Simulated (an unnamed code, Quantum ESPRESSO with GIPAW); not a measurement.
# AlH3: reducing one 1H shielding tensor by hand

A GIPAW calculation (PBEsol, plane-wave PAW, Quantum ESPRESSO with GIPAW in a patched development version; no macroscopic shape term) gives this shielding tensor, in ppm and Cartesian axes, for one H site of AlH3 (atom 23; bound to Al2; site symmetry 2/m):

```
     24.330       -0.120        0.000
     -1.323       20.678        0.000
      0.000        0.000       20.674
```

The cell is the Pnnm form of a database entry, atoms relaxed, static and at 0 K.

To turn shieldings into shifts, lines fitted to measured solids are used. 1H: δ = (29.71 − σ) / 1.204, zero at TMS, fitted to 11 measured values, from Ca(BH4)2, Ca(OH)2, CsH2PO4, LiBH4, LiH, MgH2, NaH, NaOH and NH4H2PO4, with a scatter of 0.61 ppm r.m.s., with σ taken with the shape term of a sphere (3.4 ppm here). Kinds of site that fitted badly were split off after the misses were seen, so the scatter is that of the points kept.

**Task.** Find the isotropic shielding, the principal values, span and skew, and the reduced anisotropy and asymmetry, and turn them into shifts.

1. The isotropic value is a third of the trace: (24.330 + 20.678 + 20.674) / 3 = 21.89 ppm.

2. Line positions depend to first order on the symmetric part alone, (σ + σᵀ)/2. The antisymmetric part, at most 0.60 ppm here, drops out. Less the isotropic value, the symmetric part is

```
      2.436       -0.722        0.000
     -0.722       -1.216        0.000
      0.000        0.000       -1.220
```

3. For this traceless matrix D, let p = tr(D²)/6 = 1.657 and q = det(D)/2 = 2.124. With φ = arccos(q / p^(3/2)) / 3 = 1.71°, the eigenvalues are 2√p cos(φ + 120°·m): 2.57, -1.22 and -1.35. So σ11 = 20.54, σ22 = 20.67 and σ33 = 24.47 ppm.

4. Span Ω = σ33 − σ11 = 3.93 ppm. Skew κ = 3(σ_iso − σ22)/Ω = 0.93.

5. In the Haeberlen order, zz is the value farthest from σ_iso (24.47), yy the nearest (20.67). The reduced anisotropy is σ_zz − σ_iso = 2.57 ppm and η = (σ_yy − σ_xx)/(σ_zz − σ_iso) = 0.05.

6. On the shift scale δ = (29.71 − σ − 3.35) / 1.204: δ_iso = 3.71 ppm, δ11 = 4.83, δ22 = 4.72, δ33 = 1.57 ppm. From the shielding alone, a static powder pattern of a rigid site has its edges at δ11 and δ33 and its peak at δ22; dipolar couplings among these abundant spins would blur it. The line's scatter, 0.61 ppm, is the least error to expect on δ_iso. The slope was fitted to isotropic values, so its use on principal values is an assumption. The sphere's term is a rough estimate taken as isotropic; its anisotropy can move the principal values by a few ppm, most in hexagonal and trigonal cells, where this build's susceptibility is unreliable.

Measured cost of this study's runs, whether or not they are used above (PBEsol, AlH3, 24 atoms, k-mesh 4×3×4, cutoff 55 Ry), all on 4 MPI ranks of Arm Neoverse V2, shared host:

| program | run | wall time |
| --- | --- | --- |
| Quantum ESPRESSO's pw.x | SCF | 26 s |
| Quantum ESPRESSO's gipaw.x | NMR shieldings | 2.8 min |

Each time is that of one step. Some steps read the files of earlier runs, which need not all be listed here.

[Banner, clock, file and message-heading lines were taken out of the pw.x and gipaw.x logs.]

[Logs are printed without paths, hosts, clocks, repeated set-up lines and the standing remarks that a program may print on its own settings, such as how far it seeks lower states.]

[Hosts, paths, dates, database ids (printed as entryN), source tags and the programs' standing remarks are cut or masked in the printed files.]

[This study's Quantum ESPRESSO runs used a patched development version (8.0dev).]
